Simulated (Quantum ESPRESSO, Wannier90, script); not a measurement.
# TB2J couplings of CrN against self-consistent energies, part 2 of 2

How well do couplings taken about one state of CrN predict the energy of another order?

Quantum ESPRESSO, Wannier90 and TB2J; PBE, plane waves, collinear spins.

So far. Step 2 (The magnetic state): The run ends ferromagnetic, in the typed pattern. Step 7 (Couplings by TB2J, mesh 9×9×9): A run on the coarser mesh 5×5×5 gave 5.73 meV for the first shell, close to this value; farther shells can move more.

## Step 8: Order with parallel moments +

Level of this step: PBE plane-wave DFT, collinear spins, PseudoDojo norm-conserving scalar-relativistic potentials (Quantum ESPRESSO).

Each order is converged on its own, with no rigid moments, to test what the couplings predict.

The input, order.in:

```
&control
  calculation = 'scf', prefix = 'w', outdir = './tmp', pseudo_dir = './pseudo'
/
&system
  ibrav = 0, nat = 2, ntyp = 2
  ecutwfc = 96
  occupations = 'smearing', smearing = 'fd', degauss = 0.003675
  nspin = 2
  starting_magnetization(1) = 0.321
/
&electrons
  conv_thr = 1e-07, mixing_beta = 0.25, mixing_mode = 'local-TF', electron_maxstep = 100
/
CELL_PARAMETERS angstrom
 0.00000000 2.19985822 2.19985822
 2.19985822 0.00000000 2.19985822
 2.19985822 2.19985822 0.00000000
ATOMIC_SPECIES
 Cr 1.0 Cr.upf
 N 1.0 N.upf
ATOMIC_POSITIONS crystal
 Cr 0.25000000 0.25000000 0.25000000
 N 0.00000000 0.00000000 0.00000000
K_POINTS automatic
 12 12 12 0 0 0
```

Launch:

```bash
> OMP_NUM_THREADS=1 mpirun -n 4 pw.x -nk 4 -in order.in > order.out
```

Log:

```text
[excerpt: banner, timings and solver notes left out]
[banner, memory and clock lines left out]
     bravais-lattice index     =            0
     lattice parameter (alat)  =       5.8791  a.u.
     unit-cell volume          =     143.6847 (a.u.)^3
     number of atoms/cell      =            2
     number of atomic types    =            2
     number of electrons       =        19.00
[...]
xc contribution           =     -32.52353723 Ry
     ewald contribution        =    -135.37292271 Ry
     total magnetization       =     1.97 Bohr mag/cell
     absolute magnetization    =     2.21 Bohr mag/cell
     convergence has been achieved in  12 iterations
     XML data file, charge density, pseudopotentials, collected wavefunctions
                                        0.00s GPU  (    1175 calls)
                                        0.00s GPU  (    1175 calls)
[key lines of the parts left out:]
!    total energy              =    -198.83175827 Ry
the Fermi energy is    13.8826 ev
```

The job ended after 23 s (4 MPI ranks of Arm Neoverse V1, shared host).

The typed signs were kept, and the largest moment is 1.66 μB.

## Step 9: Order antiferro q=(0,1/2,1/2) +−

The next order is run with the same settings on a mesh of roughly like spacing.

The input, order.in:

```
&control
  calculation = 'scf', prefix = 'w', outdir = './tmp', pseudo_dir = './pseudo'
/
&system
  ibrav = 0, nat = 4, ntyp = 3
  ecutwfc = 96
  occupations = 'smearing', smearing = 'fd', degauss = 0.003675
  nspin = 2
  starting_magnetization(1) = 0.321
  starting_magnetization(2) = -0.321
/
&electrons
  conv_thr = 1e-07, mixing_beta = 0.25, mixing_mode = 'local-TF', electron_maxstep = 100
/
CELL_PARAMETERS angstrom
 0.00000000 2.19985822 2.19985822
 4.39971644 0.00000000 4.39971644
 4.39971644 2.19985822 2.19985822
ATOMIC_SPECIES
 Cr1 1.0 Cr.upf
 Cr2 1.0 Cr.upf
 N 1.0 N.upf
ATOMIC_POSITIONS crystal
 Cr1 0.25000000 0.00000000 0.25000000
 Cr2 0.25000000 0.50000000 0.25000000
 N 0.00000000 0.00000000 0.00000000
 N 0.00000000 0.50000000 0.00000000
K_POINTS automatic
 12 12 12 0 0 0
```

Log:

```text
[excerpt: banner, timings and solver notes left out]
[banner, memory and clock lines left out]
     bravais-lattice index     =            0
     lattice parameter (alat)  =       5.8791  a.u.
     unit-cell volume          =     287.3695 (a.u.)^3
     number of atoms/cell      =            4
     number of atomic types    =            3
     number of electrons       =        38.00
[...]
xc contribution           =     -65.00844101 Ry
     ewald contribution        =    -270.74584541 Ry
     total magnetization       =    -0.00 Bohr mag/cell
     absolute magnetization    =     3.81 Bohr mag/cell
     convergence has been achieved in  15 iterations
     XML data file, charge density, pseudopotentials, collected wavefunctions
                                        0.00s GPU  (    8611 calls)
                                        0.00s GPU  (    8611 calls)
[key lines of the parts left out:]
!    total energy              =    -397.65193431 Ry
the Fermi energy is    13.7922 ev
```

It took 8 min on 4 MPI ranks.

The typed signs were kept, and the largest moment is 1.46 μB.

## Step 10: Order antiferro q=(0,0,1/2) +−

The next order is run with the same settings on a mesh of roughly like spacing.

This run holds the same structure in another cell (b 6.222 → 3.111 Å, c 5.389 → 6.222 Å, α 30.0 → 60.0°, β 54.7 → 60.0°).

Changes to order.in since step 9:

```diff
@@ -16,4 +16,4 @@
  0.00000000 2.19985822 2.19985822
- 4.39971644 0.00000000 4.39971644
- 4.39971644 2.19985822 2.19985822
+ 2.19985822 0.00000000 2.19985822
+ 4.39971644 4.39971644 0.00000000
 ATOMIC_SPECIES
@@ -23,7 +23,7 @@
 ATOMIC_POSITIONS crystal
- Cr1 0.25000000 0.00000000 0.25000000
- Cr2 0.25000000 0.50000000 0.25000000
+ Cr1 0.25000000 0.25000000 0.12500000
+ Cr2 0.25000000 0.25000000 0.62500000
  N 0.00000000 0.00000000 0.00000000
- N 0.00000000 0.50000000 0.00000000
+ N 0.00000000 0.00000000 0.50000000
 K_POINTS automatic
- 12 12 12 0 0 0
+ 12 12 6 0 0 0
```

Log:

```text
[excerpt: banner, timings and solver notes left out]
[banner, memory and clock lines left out]
     bravais-lattice index     =            0
     lattice parameter (alat)  =       5.8791  a.u.
     unit-cell volume          =     287.3695 (a.u.)^3
     number of atoms/cell      =            4
     number of atomic types    =            3
     number of electrons       =        38.00
[...]
xc contribution           =     -65.03952503 Ry
     ewald contribution        =    -270.74584541 Ry
     total magnetization       =     0.00 Bohr mag/cell
     absolute magnetization    =     4.21 Bohr mag/cell
     convergence has been achieved in  17 iterations
     XML data file, charge density, pseudopotentials, collected wavefunctions
                                        0.00s GPU  (    4602 calls)
                                        0.00s GPU  (    4602 calls)
[key lines of the parts left out:]
!    total energy              =    -397.65588239 Ry
the Fermi energy is    13.8587 ev
```

It took 3.2 min on 4 MPI ranks.

The typed signs were kept, and the largest moment is 1.59 μB.

## Step 11: Prediction against energy

With E = −Σ J e·e over ordered pairs, the couplings give each order's energy by summing J times the product of the signs. Wavevectors q are fractions of the reciprocal vectors of the primitive cell. Both columns are counted from the first order, in meV a magnetic atom.

```
                     order  largest moment (μB)  self-consistent  from the couplings
                   ferro +                 1.66              0.0                 0.0
antiferro q=(0,1/2,1/2) +−                 1.46             78.8                67.7
  antiferro q=(0,0,1/2) +−                 1.59             51.9                26.0
```

## Step 12: What came out

| Property | Result |
| --- | --- |
| energy of antiferro q=(0,1/2,1/2) +− above the first order | 78.8 meV self-consistent, 67.7 meV from the couplings |
| energy of antiferro q=(0,0,1/2) +− above the first order | 51.9 meV self-consistent, 26.0 meV from the couplings |

**Reading.** For antiferro q=(0,1/2,1/2) +− the couplings predict 67.7 meV and the self-consistent runs give 78.8 meV, a ratio of 0.86. The moment changes from 1.66 to 1.46 μB, so the two orders aren't linked by a rigid rotation alone. For antiferro q=(0,0,1/2) +− the couplings predict 26.0 meV and the self-consistent runs give 51.9 meV, a ratio of 0.50. Of the orders run, ferro + lies lowest. The couplings reach to 7.6 Å, describe small rotations about one state, and rest on the on-site splitting alone; TB2J also has known faults with misplaced Wannier centres. Other orders than these were not tried. The cell comes from a database of computed structures and need not be a phase that has been made.

[Logs and program files are shortened in this print: banners, set-up blocks, solver, clock and traceback lines can be left out without a mark of their own.]

[Logs are printed without paths, hosts, clocks, repeated set-up lines and the standing remarks that a program may print on its own settings, such as how far it seeks lower states.]

[Hosts, paths, dates, database ids (printed as entryN), source tags and the programs' standing remarks are cut or masked in the printed files.]

[Where a cell is said to come from a database of computed structures, the database is the Materials Project.]

[Lattice constants of own cells that a recipe calls measured were typed without a cited source.]

[This study's Quantum ESPRESSO runs used version 7.5.]
